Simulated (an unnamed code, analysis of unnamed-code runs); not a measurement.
# Preparing Li9S3N (Pm-3m) as a host crystal, part 3 of 3

Aim: the runs on the perfect crystal Li9S3N (Pm-3m) that a defect calculation needs first.

unnamed code; plane-wave PAW DFT, PBEsol; single point of the host's primitive cell on a dense mesh (the session's first sound run).

So far: The starting structure; Primitive cell on a dense mesh; Self-consistent run; Defect free supercell relaxed from its symmetric sites.

## (5) Defect free supercell relaxed from displaced atoms

This step: plane-wave PAW DFT, PBEsol; relaxation of the defect-free supercell from random displacements, a test of the host's stability (unnamed code).

Input file pristine.rattled/input.yaml:

```yaml
crystal:
  lattice:
    - [10.9094560367, 5.4547280184, 0.0]
    - [-5.4547280184, 5.4547280184, 0.0]
    - [0.0, 0.0, 10.9094560367]
  atoms:
    - { symbol: Li, position: [0.0, 0.2169627367, 0.3915186316] }
    - { symbol: Li, position: [0.3333333333, 0.8836294034, 0.3915186316] }
    - { symbol: Li, position: [0.6666666667, 0.55029607, 0.3915186316] }
    - { symbol: Li, position: [0.1446418244, 0.0723209122, 0.1084813684] }
    - { symbol: Li, position: [0.4779751577, 0.7389875789, 0.1084813684] }
    - { symbol: Li, position: [0.8113084911, 0.4056542455, 0.1084813684] }
    - { symbol: Li, position: [0.1886915089, 0.5943457545, 0.3915186316] }
    - { symbol: Li, position: [0.5220248423, 0.2610124211, 0.3915186316] }
    - { symbol: Li, position: [0.8553581756, 0.9276790878, 0.3915186316] }
    - { symbol: Li, position: [0.0, 0.7830372633, 0.1084813684] }
    - { symbol: Li, position: [0.3333333333, 0.44970393, 0.1084813684] }
    - { symbol: Li, position: [0.6666666667, 0.1163705966, 0.1084813684] }
    - { symbol: Li, position: [0.0, 0.2169627367, 0.1084813684] }
    - { symbol: Li, position: [0.3333333333, 0.8836294034, 0.1084813684] }
    - { symbol: Li, position: [0.6666666667, 0.55029607, 0.1084813684] }
    - { symbol: Li, position: [0.1886915089, 0.5943457545, 0.1084813684] }
    - { symbol: Li, position: [0.5220248423, 0.2610124211, 0.1084813684] }
    - { symbol: Li, position: [0.8553581756, 0.9276790878, 0.1084813684] }
    - { symbol: Li, position: [0.0, 0.5, 0.25] }
    - { symbol: Li, position: [0.3333333333, 0.1666666667, 0.25] }
    - { symbol: Li, position: [0.6666666667, 0.8333333333, 0.25] }
    - { symbol: Li, position: [0.0, 0.7830372633, 0.3915186316] }
    - { symbol: Li, position: [0.3333333333, 0.44970393, 0.3915186316] }
    - { symbol: Li, position: [0.6666666667, 0.1163705966, 0.3915186316] }
    - { symbol: Li, position: [0.1446418244, 0.0723209122, 0.3915186316] }
    - { symbol: Li, position: [0.4779751577, 0.7389875789, 0.3915186316] }
    - { symbol: Li, position: [0.8113084911, 0.4056542455, 0.3915186316] }
    - { symbol: S, position: [0.0, 0.5, 0.0] }
    - { symbol: S, position: [0.3333333333, 0.1666666667, 0.0] }
    - { symbol: S, position: [0.6666666667, 0.8333333333, 0.0] }
    - { symbol: S, position: [0.1666666667, 0.3333333333, 0.25] }
    - { symbol: S, position: [0.5, 0.0, 0.25] }
    - { symbol: S, position: [0.8333333333, 0.6666666667, 0.25] }
    - { symbol: S, position: [0.1666666667, 0.8333333333, 0.25] }
    - { symbol: S, position: [0.5, 0.5, 0.25] }
    - { symbol: S, position: [0.8333333333, 0.1666666667, 0.25] }
    - { symbol: "N", position: [0.0, 0.0, 0.0] }
    - { symbol: "N", position: [0.3333333333, 0.6666666667, 0.0] }
    - { symbol: "N", position: [0.6666666667, 0.3333333333, 0.0] }
    - { symbol: Li, position: [0.0, 0.2169627367, 0.8915186316] }
    - { symbol: Li, position: [0.3333333333, 0.8836294034, 0.8915186316] }
    - { symbol: Li, position: [0.6666666667, 0.55029607, 0.8915186316] }
    - { symbol: Li, position: [0.1446418244, 0.0723209122, 0.6084813684] }
    - { symbol: Li, position: [0.4779751577, 0.7389875789, 0.6084813684] }
    - { symbol: Li, position: [0.8113084911, 0.4056542455, 0.6084813684] }
    - { symbol: Li, position: [0.1886915089, 0.5943457545, 0.8915186316] }
    - { symbol: Li, position: [0.5220248423, 0.2610124211, 0.8915186316] }
    - { symbol: Li, position: [0.8553581756, 0.9276790878, 0.8915186316] }
    - { symbol: Li, position: [0.0, 0.7830372633, 0.6084813684] }
    - { symbol: Li, position: [0.3333333333, 0.44970393, 0.6084813684] }
    - { symbol: Li, position: [0.6666666667, 0.1163705966, 0.6084813684] }
    - { symbol: Li, position: [0.0, 0.2169627367, 0.6084813684] }
    - { symbol: Li, position: [0.3333333333, 0.8836294034, 0.6084813684] }
    - { symbol: Li, position: [0.6666666667, 0.55029607, 0.6084813684] }
    - { symbol: Li, position: [0.1886915089, 0.5943457545, 0.6084813684] }
    - { symbol: Li, position: [0.5220248423, 0.2610124211, 0.6084813684] }
    - { symbol: Li, position: [0.8553581756, 0.9276790878, 0.6084813684] }
    - { symbol: Li, position: [0.0, 0.5, 0.75] }
    - { symbol: Li, position: [0.3333333333, 0.1666666667, 0.75] }
    - { symbol: Li, position: [0.6666666667, 0.8333333333, 0.75] }
    - { symbol: Li, position: [0.0, 0.7830372633, 0.8915186316] }
    - { symbol: Li, position: [0.3333333333, 0.44970393, 0.8915186316] }
    - { symbol: Li, position: [0.6666666667, 0.1163705966, 0.8915186316] }
    - { symbol: Li, position: [0.1446418244, 0.0723209122, 0.8915186316] }
    - { symbol: Li, position: [0.4779751577, 0.7389875789, 0.8915186316] }
    - { symbol: Li, position: [0.8113084911, 0.4056542455, 0.8915186316] }
    - { symbol: S, position: [0.0, 0.5, 0.5] }
    - { symbol: S, position: [0.3333333333, 0.1666666667, 0.5] }
    - { symbol: S, position: [0.6666666667, 0.8333333333, 0.5] }
    - { symbol: S, position: [0.1666666667, 0.3333333333, 0.75] }
    - { symbol: S, position: [0.5, 0.0, 0.75] }
    - { symbol: S, position: [0.8333333333, 0.6666666667, 0.75] }
    - { symbol: S, position: [0.1666666667, 0.8333333333, 0.75] }
    - { symbol: S, position: [0.5, 0.5, 0.75] }
    - { symbol: S, position: [0.8333333333, 0.1666666667, 0.75] }
    - { symbol: "N", position: [0.0, 0.0, 0.5] }
    - { symbol: "N", position: [0.3333333333, 0.6666666667, 0.5] }
    - { symbol: "N", position: [0.6666666667, 0.3333333333, 0.5] }
basis:
  ecutwfc: 520
  xc_grid: 2
hamiltonian:
  xc: pbesol
kpoints:
  mp_grid: { grid: [1, 1, 1] }
scf:
  occupations: { method: fermi_dirac, width: 0.01 }
  max_iter: 80
output:
  forces: true
relax:
  f_tol: 0.01
  max_steps: 120
  random_displacement: { amplitude: 0.08, seed: 57 }
checkpoint:
  write: "../pristine.rattled.run"
  compress: false
  write_wavefunctions: false
  write_every: 100000
```

On the command line:

```console
dft run input.yaml --threads 4 --pin off --max-ram 7536MiB --backend cpu --events-out ev --progress --plain --runs-dir out
```

Numbers of over 12 decimals in the logs are rounded to 6 here.

What it wrote:

```text
[...]
Crystal: 78 atoms, lattice volume = 973.802 Å³
Basis set: ecut = 520 eV, 26229 PW (Γ), exchange–correlation on 192×120×180 points (8 copies of the dense FFT grid, shifted against one another)
Bands: 228, of which v1, the nominal top of the filled ones, is band 150 counted from 1 (149 counted from 0)
Symmetry: 1 space group operations
k-points: 1
[...]
SCF iter   1: F=—  HF=-29240.066272 eV  |F-HF|=—  |Δ(HF+E_count)|=         —  Δρ=4.42e-3  dr2=1.79e-1  ethr=1.77e-3  ⟨swp⟩=7.0  Hψ=1149  notcnv=0  defer=44
[...]
SCF iter   6: F=-29239.994204 eV  HF=-29239.994204 eV  |F-HF|=1.62e-7  |Δ(HF+E_count)|=   2.02e-7  Δρ=5.58e-6  dr2=4.40e-7  ethr=8.33e-10  ⟨swp⟩=3.0  Hψ=532  notcnv=0
SCF 1 converged in 6 iterations: F = -29239.994204 eV  dr2 = 4.40e-7
[...]
relax step   1: F+E_penalty+E_count = -29239.99420351 eV  Δ(F+E_penalty+E_count) = +0.000e0 eV  max|allowed force component| = 7.376e-1 eV/Å  Δτ_max = 0.0000 Å  (6 SCF iters, dr2 threshold 2.50e-6 eV, accepted)
[...]
relax step   2: F+E_penalty+E_count = -29240.88829739 eV  Δ(F+E_penalty+E_count) = -8.941e-1 eV  max|allowed force component| = 3.790e-1 eV/Å  Δτ_max = 0.0938 Å  (6 SCF iters, dr2 threshold 3.40e-5 eV, accepted)
relax step   3: F+E_penalty+E_count = -29241.09403663 eV  Δ(F+E_penalty+E_count) = -2.057e-1 eV  max|allowed force component| = 4.900e-2 eV/Å  Δτ_max = 0.0859 Å  (6 SCF iters, dr2 threshold 8.98e-6 eV, accepted)
relax step   4: F+E_penalty+E_count = -29241.10019038 eV  Δ(F+E_penalty+E_count) = -6.154e-3 eV  max|allowed force component| = 1.299e-2 eV/Å  Δτ_max = 0.0116 Å  (6 SCF iters, dr2 threshold 1.50e-7 eV, accepted)
relax step   5: F+E_penalty+E_count = -29241.09633836 eV  Δ(F+E_penalty+E_count) = +3.852e-3 eV  max|allowed force component| = 3.613e-2 eV/Å  Δτ_max = 0.0169 Å  (6 SCF iters, rejected (line search))
SCF iter   1: F=—  HF=-29241.101578 eV  |F-HF|=—  |Δ(HF+E_count)|=         —  Δρ=5.20e-4  dr2=2.33e-3  ethr=6.84e-6  ⟨swp⟩=3.0  Hψ=373  notcnv=0  defer=74
[...]
SCF iter   6: F=-29241.101167 eV  HF=-29241.101167 eV  |F-HF|=6.98e-10  |Δ(HF+E_count)|=   5.02e-9  Δρ=4.06e-7  dr2=1.38e-9  ethr=9.58e-12  ⟨swp⟩=2.0  Hψ=482  notcnv=0
SCF 6 converged in 6 iterations: F = -29241.101167 eV  dr2 = 1.38e-9
relax step   6: F+E_penalty+E_count = -29241.10116734 eV  Δ(F+E_penalty+E_count) = -9.770e-4 eV  max|allowed force component| = 8.190e-3 eV/Å  Δτ_max = 0.0082 Å  (6 SCF iters, accepted)
SCF converged after 6 iterations
Free energy (F): -29241.101167 eV
[...]
Internal energy: -29241.101167 eV  (E = F + TS)
E sigma→0 (E₀):  -29241.101167 eV
Fermi energy:    4.906531 eV
[...]
--- Forces (eV/Å), atoms counted from 1 ---
  atom   1  Li     0.00163927    -0.00440288     0.00216591
  atom   2  Li     0.00038131    -0.00016885     0.00079043
  atom   3  Li     0.00115209    -0.00191451     0.00094137
  atom   4  Li    -0.00179185    -0.00490173     0.00044625
  atom   5  Li     0.00004252    -0.00008347    -0.00063186
  atom   6  Li    -0.00064212    -0.00324612    -0.00157364
  atom   7  Li    -0.00092737     0.00207970    -0.00027048
  atom   8  Li    -0.00110989     0.00010920    -0.00209371
  atom   9  Li    -0.00006515     0.00115923     0.00024915
  atom  10  Li    -0.00052249     0.00078503    -0.00147524
  atom  11  Li     0.00072954     0.00410349     0.00056412
  atom  12  Li    -0.00045429     0.00190604     0.00172321
  atom  13  Li     0.00079490     0.00131784    -0.00513050
  atom  14  Li    -0.00146488     0.00032769     0.00299193
  atom  15  Li     0.00149966     0.00204954     0.00178576
  atom  16  Li    -0.00201076    -0.00214425    -0.00076856
  atom  17  Li    -0.00175604    -0.00198316     0.00024711
  atom  18  Li     0.00077882     0.00027311     0.00254175
  atom  19  Li    -0.00166438    -0.00294945    -0.00009108
  atom  20  Li     0.00097819    -0.00048009     0.00052382
  atom  21  Li    -0.00134437    -0.00378078    -0.00120661
  atom  22  Li     0.00145303    -0.00185286    -0.00291680
  atom  23  Li     0.00187699    -0.00183291     0.00132888
  atom  24  Li     0.00114614    -0.00179254    -0.00164431
  atom  25  Li    -0.00083782    -0.00026244     0.00341778
  atom  26  Li     0.00023234     0.00117733    -0.00063747
  atom  27  Li    -0.00104460    -0.00012857     0.00201091
  atom  28  S      0.00818960    -0.00157303    -0.00144808
  atom  29  S      0.00100624     0.00345978     0.00388580
  atom  30  S     -0.00081966    -0.00034027    -0.00169397
  atom  31  S      0.00131500     0.00505919    -0.00067111
  atom  32  S     -0.00148546     0.00000825    -0.00151068
  atom  33  S     -0.00457159     0.00182896     0.00254784
  atom  34  S      0.00521974     0.00333621     0.00081230
  atom  35  S     -0.00115297    -0.00109746    -0.00035230
  atom  36  S      0.00118449     0.00138268     0.00125069
  atom  37  N     -0.00339932     0.00374247    -0.00119830
  atom  38  N      0.00239384     0.00112440     0.00105895
  atom  39  N     -0.00182630    -0.00243668     0.00005096
  atom  40  Li     0.00011652    -0.00332092    -0.00143841
[...]
atom  67  S     -0.00001832     0.00393121     0.00118616
  atom  68  S     -0.00066551     0.00077778    -0.00336750
  atom  69  S      0.00362310    -0.00108591     0.00169456
  atom  70  S     -0.00455729     0.00013719     0.00251733
  atom  71  S      0.00209829     0.00075540     0.00296900
  atom  72  S     -0.00690133     0.00447140    -0.00261591
  atom  73  S      0.00202734    -0.00276977    -0.00023738
  atom  74  S      0.00042696     0.00038285     0.00100452
  atom  75  S      0.00564306    -0.00283939     0.00252423
  atom  76  N     -0.00038907    -0.00060361     0.00076174
  atom  77  N     -0.00010165    -0.00078418    -0.00200358
  atom  78  N     -0.00085031     0.00207970     0.00067311
  max |Σ_I F_I| component: 1.54e-6 eV/Å
--- Relaxed structure (6 steps of the walk, 5 accepted, 0 SCFs on fresh bases) ---
  F+E_penalty+E_count = -29241.10116734 eV   max|allowed force component| = 8.190e-3 eV/Å
  atoms:
    - { symbol: Li, position: [-0.000306, 0.217733, 0.393679] }
    - { symbol: Li, position: [0.333010, 0.884091, 0.393463] }
    - { symbol: Li, position: [0.666390, 0.550874, 0.393451] }
    - { symbol: Li, position: [0.143974, 0.072070, 0.109872] }
    - { symbol: Li, position: [0.477034, 0.738242, 0.110381] }
    - { symbol: Li, position: [0.810400, 0.405228, 0.110389] }
    - { symbol: Li, position: [0.188962, 0.594327, 0.391655] }
    - { symbol: Li, position: [0.522352, 0.261033, 0.391659] }
    - { symbol: Li, position: [0.855771, 0.927787, 0.391471] }
    - { symbol: Li, position: [-0.000226, 0.782370, 0.108505] }
    - { symbol: Li, position: [0.332889, 0.448414, 0.107983] }
    - { symbol: Li, position: [0.666387, 0.115276, 0.107967] }
    - { symbol: Li, position: [-0.000429, 0.217215, 0.108632] }
    - { symbol: Li, position: [0.333156, 0.884277, 0.107950] }
    - { symbol: Li, position: [0.666278, 0.550893, 0.108047] }
    - { symbol: Li, position: [0.189158, 0.594596, 0.110326] }
    - { symbol: Li, position: [0.522464, 0.261076, 0.110272] }
    - { symbol: Li, position: [0.855523, 0.927574, 0.109805] }
    - { symbol: Li, position: [2.210162270174787e-5, 0.500269, 0.250852] }
    - { symbol: Li, position: [0.333176, 0.166533, 0.250884] }
    - { symbol: Li, position: [0.666739, 0.833682, 0.250968] }
    - { symbol: Li, position: [-0.000266, 0.782080, 0.393815] }
    - { symbol: Li, position: [0.333022, 0.448783, 0.393481] }
    - { symbol: Li, position: [0.666401, 0.115503, 0.393636] }
    - { symbol: Li, position: [0.143679, 0.071822, 0.391295] }
    - { symbol: Li, position: [0.477088, 0.738404, 0.391523] }
    - { symbol: Li, position: [0.810447, 0.405119, 0.391403] }
    - { symbol: S, position: [-0.000314, 0.499892, 0.001106] }
    - { symbol: S, position: [0.333004, 0.166369, 0.000641] }
    - { symbol: S, position: [0.666390, 0.833124, 0.000751] }
    - { symbol: S, position: [0.166301, 0.333051, 0.250870] }
    - { symbol: S, position: [0.499724, -0.000261, 0.250859] }
    - { symbol: S, position: [0.833088, 0.666448, 0.250842] }
    - { symbol: S, position: [0.166326, 0.833149, 0.250857] }
    - { symbol: S, position: [0.499644, 0.499604, 0.250836] }
    - { symbol: S, position: [0.832889, 0.166200, 0.250849] }
    - { symbol: N, position: [-0.000285, -0.000233, 0.000850] }
    - { symbol: N, position: [0.333002, 0.666382, 0.000849] }
    - { symbol: N, position: [0.666431, 0.333160, 0.000868] }
    - { symbol: Li, position: [-0.000190, 0.217882, 0.893989] }
    - { symbol: Li, position: [0.332868, 0.884010, 0.893398] }
    - { symbol: Li, position: [0.666559, 0.550882, 0.893471] }
    - { symbol: Li, position: [0.143856, 0.071860, 0.610013] }
    - { symbol: Li, position: [0.477004, 0.738420, 0.610213] }
    - { symbol: Li, position: [0.810475, 0.405047, 0.610156] }
    - { symbol: Li, position: [0.188926, 0.594125, 0.891636] }
    - { symbol: Li, position: [0.522324, 0.261234, 0.891637] }
    - { symbol: Li, position: [0.855875, 0.927941, 0.891110] }
    - { symbol: Li, position: [-0.000318, 0.782141, 0.608323] }
    - { symbol: Li, position: [0.332987, 0.448526, 0.608094] }
    - { symbol: Li, position: [0.666324, 0.115218, 0.608194] }
    - { symbol: Li, position: [-0.000246, 0.217438, 0.608371] }
    - { symbol: Li, position: [0.333025, 0.884204, 0.608039] }
    - { symbol: Li, position: [0.666491, 0.550876, 0.608040] }
    - { symbol: Li, position: [0.189062, 0.594418, 0.610349] }
    - { symbol: Li, position: [0.522460, 0.261331, 0.610319] }
    - { symbol: Li, position: [0.855616, 0.927789, 0.610159] }
    - { symbol: Li, position: [-0.000181, 0.499922, 0.750933] }
    - { symbol: Li, position: [0.332992, 0.166404, 0.750925] }
    - { symbol: Li, position: [0.666244, 0.832846, 0.750953] }
    - { symbol: Li, position: [-0.000328, 0.781791, 0.894017] }
    - { symbol: Li, position: [0.333172, 0.448864, 0.893405] }
    - { symbol: Li, position: [0.666392, 0.115566, 0.893428] }
    - { symbol: Li, position: [0.143521, 0.071617, 0.891111] }
    - { symbol: Li, position: [0.477073, 0.738617, 0.891691] }
    - { symbol: Li, position: [0.810538, 0.405069, 0.891652] }
    - { symbol: S, position: [-0.000299, 0.499730, 0.500833] }
    - { symbol: S, position: [0.333051, 0.166420, 0.500893] }
    - { symbol: S, position: [0.666362, 0.833150, 0.500813] }
    - { symbol: S, position: [0.166448, 0.333064, 0.750849] }
    - { symbol: S, position: [0.499623, -0.000186, 0.750808] }
    - { symbol: S, position: [0.833158, 0.666259, 0.750913] }
    - { symbol: S, position: [0.166293, 0.833009, 0.750871] }
    - { symbol: S, position: [0.499805, 0.499947, 0.750830] }
    - { symbol: S, position: [0.833075, 0.166605, 0.750853] }
    - { symbol: N, position: [-0.000276, -0.000170, 0.500873] }
    - { symbol: N, position: [0.333018, 0.666398, 0.500875] }
    - { symbol: N, position: [0.666405, 0.333105, 0.500842] }
```

Wall time 18 s (4 threads of Intel Xeon Platinum 8488C (Sapphire Rapids), shared host); peak memory 1.4 GiB.

The steps of the relaxation:

```
step  energy less that of the first step (eV)  largest force component (eV/Å)
   1                                   0.0000                          0.7376
   2                                  -0.8941                          0.3790
   3                                  -1.0998                          0.0490
   4                                  -1.1060                          0.0130
   5                                  -1.1021                          0.0361
   6                                  -1.1070                          0.0082
```

Relaxation step 5 was tried and not accepted.

The atoms that moved most (Å, from the sites as typed, ahead of the random displacement, the mean shift of all atoms taken out):

```
atom      dx      dy      dz  length
Li61   0.005  -0.006   0.018   0.019
Li40  -0.005   0.007   0.018   0.019
Li64  -0.007  -0.007  -0.014   0.017
Li11   0.004  -0.007  -0.015   0.017
Li22   0.004  -0.004   0.016   0.017
Li48   0.006   0.007  -0.014   0.017
Li12   0.005  -0.005  -0.015   0.017
Li14  -0.004   0.005  -0.015   0.016
```

The relaxation ends 14 meV an atom lower than the displaced start, with a largest force component of 0.0082 eV/Å.

## (6) What came out

```yaml
supercell_relaxed_in_its_symmetry_less_the_displaced_and_relaxed_one: 0.000 eV
energy_an_atom_at_the_zone_centre_alone_less_that_on_the_dense_mesh: 0.038 eV
```

**Reading.** Step 4: First to last step the energy falls by 0.015 eV; the largest move, 0.013 Å, is that of Li3 and 23 other atoms alike. Step 5: The energy fell by 1.107 eV from the randomly displaced start; against the sites as typed, Li61 ends farthest off, by 0.02 Å, once the mean shift is taken out. The displaced cell ends within 0.01 eV of the symmetric one relaxed in its symmetry, so no lower structure shows in this supercell. All at zero temperature.

[Logs are printed without paths, hosts, clocks, repeated set-up lines and the standing remarks that a program may print on its own settings, such as how far it seeks lower states.]

[Hosts, paths, dates, database ids (printed as entryN), source tags and the programs' standing remarks are cut or masked in the printed files.]

[Runs of the host that timed out are not shown.]

[For some hosts the program warned that the k-mesh of the response run may be too coarse for force constants and the static dielectric constant; such warnings are not always shown.]
